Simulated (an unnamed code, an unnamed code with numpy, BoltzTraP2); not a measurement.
# Strain and the band edges of MoSe2, part 2 of 2

Aim: how do the band edges of MoSe2 move and split under small strains?

unnamed code; DFT PBE, scalar-relativistic, plane waves, PAW.

So far. Step 5 (Strained cell: uniform, -0.5 %): The pressure is 3.95 GPa.

The database entry behind the starting cell has ideal inner coordinates that were not refined, so it need not match the best structure at ambient conditions.

## (9) Strained cell: along z, -0.5 %

The cell differs from the one that the last finished run ended in (c 12.964 → 12.835 Å).

File input.yaml:

```yaml
crystal:
  lattice:
    - [3.2880002727, 0.0, 0.0]
    - [-1.6440001364, 2.8474917638, 0.0]
    - [0.0, 0.0, 12.8355]
  atoms:
    - { symbol: Mo, position: [0.3333333333, 0.6666666667, 0.25] }
    - { symbol: Mo, position: [0.6666666667, 0.3333333333, 0.75] }
    - { symbol: Se, position: [0.3333333333, 0.6666666667, 0.6203337888] }
    - { symbol: Se, position: [0.6666666667, 0.3333333333, 0.1203337888] }
    - { symbol: Se, position: [0.3333333333, 0.6666666667, 0.8796662112] }
    - { symbol: Se, position: [0.6666666667, 0.3333333333, 0.3796662112] }
kpoints:
  mp_grid: { grid: [9, 9, 2] }
hamiltonian:
  xc: pbe
scf:
  occupations: { method: gaussian, width: 0.01 }
  n_extra_bands: 9
output:
  forces: true
  stress: true
  eigenvalues: true
  eigenstates:
    kpoints:
      - [-0.367325742, 0.183662871, 0.0]
      - [-0.183662871, -0.183662871, 0.0]
      - [-0.183662871, 0.367325742, 0.0]
      - [0.333333333, 0.333333333, 0.0]
      - [0.0, 0.0, 0.0]
  write_potential: true
  volumetric_format: npy
relax:
  adjacent_minimum: "off"
  f_tol: 0.002
  max_steps: 30
```

The run is started by

```
$ dft run input.yaml --threads 4 --pin off --max-ram 9216MiB --backend cpu --events-out ev --progress --plain --runs-dir out
```

Run time: 7.9 s. Hardware: 4 threads of Arm Neoverse V2, shared host; peak memory 0.61 GiB.

From the run's Fermi level; bands 1 to 46 are filled. Levels at the listed points:

```
     k1       k2  k3  band 44 (eV)  band 45 (eV)  band 46 (eV)  band 47 (eV)  band 48 (eV)  band 49 (eV)
-0.3673   0.1837   0        -1.948         -1.56        -1.499        0.3357         1.241         1.275
-0.1837  -0.1837   0        -1.948         -1.56        -1.499        0.3357         1.241         1.275
-0.1837   0.3673   0        -1.948         -1.56        -1.499        0.3357         1.241         1.275
 0.3333   0.3333   0        -2.824       -0.9504       -0.7308        0.7059        0.7059         1.139
      0        0   0        -1.574        -1.176       -0.4442         2.017         2.017         2.096
```

The relaxation ends 0.3 meV an atom lower, with a largest force component of 0.0011 eV/Å.

## (10) Deformation potentials

Levels of different cells share no zero. Differences between bands need none; single edges are taken against the potential at the nuclei and a deep semicore band.

This step: DFT PBE, scalar-relativistic, plane waves, PAW (unnamed code with numpy post-processing).

Numbers from this step:

```
modulus for uniform scaling (Voigt)     : 65.5 GPa
conduction volume potential             : 3.209 eV, from the deepest semicore band
valence volume potential                : 1.656 eV, from the deepest semicore band
longitudinal constants                  : 185.3, 185.3, 59 GPa, along x, y and z of the run's Cartesian frame, ions relaxed
effective acoustic potentials           : 3.11, 4.32 eV, electrons and holes, as the scattering model takes them: the volume part, with a shear part where a uniaxial potential or b and d were obtained; below cubic symmetry the r.m.s. over the strain directions that were run, each counted once
bulk modulus                            : 46.4 GPa
volume deformation potential of the gap : 1.553 eV, dE_gap/dlnV
pressure coefficient of the gap         : -78.1 meV/GPa
```

Central differences at +-0.005; hydro per unit volume strain; mean over a degenerate set; potential at the nuclei: smooth potential under a Gaussian of 0.2 Å, mean over atoms; neither reference gives absolute potentials. Deformation, by row:

| strain | band | point | kx (Å⁻¹) | ky (Å⁻¹) | kz (Å⁻¹) | dE/d(strain), from the electrostatic potential at the nuclei (eV) | the same from the deepest semicore band (eV) | lowest branch less the mean (eV) | highest branch less the mean (eV) |
| --- | --- | --- | --- | --- | --- | --- | --- | --- | --- |
| hydro | conduction | Γ-K 0.55 | -0.702 | 0 | 0 | 2.307 | 3.209 | - | - |
| hydro | conduction | K | -1.274 | 0 | 0 | -3.461 | -2.559 | 0 | 0 |
| hydro | valence | Γ | 0 | 0 | 0 | 0.754 | 1.656 | - | - |
| xx | conduction | Γ-K 0.55 | -0.702 | 0 | 0 | 3.486 | 4.698 | - | - |
| xx | conduction | Γ-K 0.55 | -0.351 | -0.608 | 0 | 2.759 | 3.971 | - | - |
| xx | conduction | K | -1.274 | 0 | 0 | -5.32 | -4.109 | -0.095 | 0.095 |
| xx | valence | Γ | 0 | 0 | 0 | 3.327 | 4.538 | - | - |
| zz | conduction | Γ-K 0.55 | -0.702 | 0 | 0 | 0.942 | 1.231 | - | - |
| zz | conduction | K | -1.274 | 0 | 0 | 0.223 | 0.512 | 0 | 0 |
| zz | valence | Γ | 0 | 0 | 0 | -4.372 | -4.084 | - | - |

One per cent more volume, by uniform scaling, moves the gap of 0.81 eV by +16 meV.

## (11) Summary of results

| Item | Value |
| --- | --- |
| modulus for uniform scaling (Voigt) | 65.5 GPa |
| conduction volume potential | 3.209 eV, from the deepest semicore band |
| valence volume potential | 1.656 eV, from the deepest semicore band |
| longitudinal constants | 185.3, 185.3, 59 GPa, along x, y and z of the run's Cartesian frame, ions relaxed |
| effective acoustic potentials | 3.11, 4.32 eV, electrons and holes, as the scattering model takes them: the volume part, with a shear part where a uniaxial potential or b and d were obtained; below cubic symmetry the r.m.s. over the strain directions that were run, each counted once |
| bulk modulus | 46.4 GPa |
| volume deformation potential of the gap | 1.553 eV, dE_gap/dlnV |
| pressure coefficient of the gap | -78.1 meV/GPa |

What this shows: The gap changes by 1.55 eV per unit of uniform volume strain, and by -78 meV per GPa of hydrostatic pressure. Uniform shrinking of the cell narrows the gap. Pressure strains the axes unevenly, the soft one most, so the pressure coefficient follows from the strain along each axis and is not the volume potential over the bulk modulus. Differences between bands need no reference. Shifts of a single edge depend on the reference, and neither one used here is absolute. Spin–orbit coupling is left out, which can shift and split bands of the heavier elements. The cell is held at the given size, where this functional leaves a pressure of 2.9 GPa; gaps, masses and elastic constants belong to that cell. If the crystal is layered, the relaxed spacing and all that follows from it lack the dispersion forces that bind the layers. Below cubic symmetry pressure strains the axes unequally, so the pressure coefficient is built from the potentials along the axes and differs from −a/B.

Comparison with the measured values:

| quantity | measured | PBE |
| --- | --- | --- |
| band gap (least gap) (eV) | 1.16 | 0.81 (-0.35 eV) |

Measured values from arxiv:2208.02505 (2022).

**Verdict.** The band gap is off by -0.35 eV: fair agreement. Local and semilocal functionals usually give gaps below the measured ones. An optical gap can lie under the band gap by the exciton's binding. Zero-point and thermal motion shift the measured gap.

[Launcher and loader lines and one remark on files are left out of these logs.]

[Logs are printed without paths, hosts, clocks, repeated set-up lines and the standing remarks that a program may print on its own settings, such as how far it seeks lower states.]

[Hosts, paths, dates, database ids (printed as entryN), source tags and the programs' standing remarks are cut or masked in the printed files.]
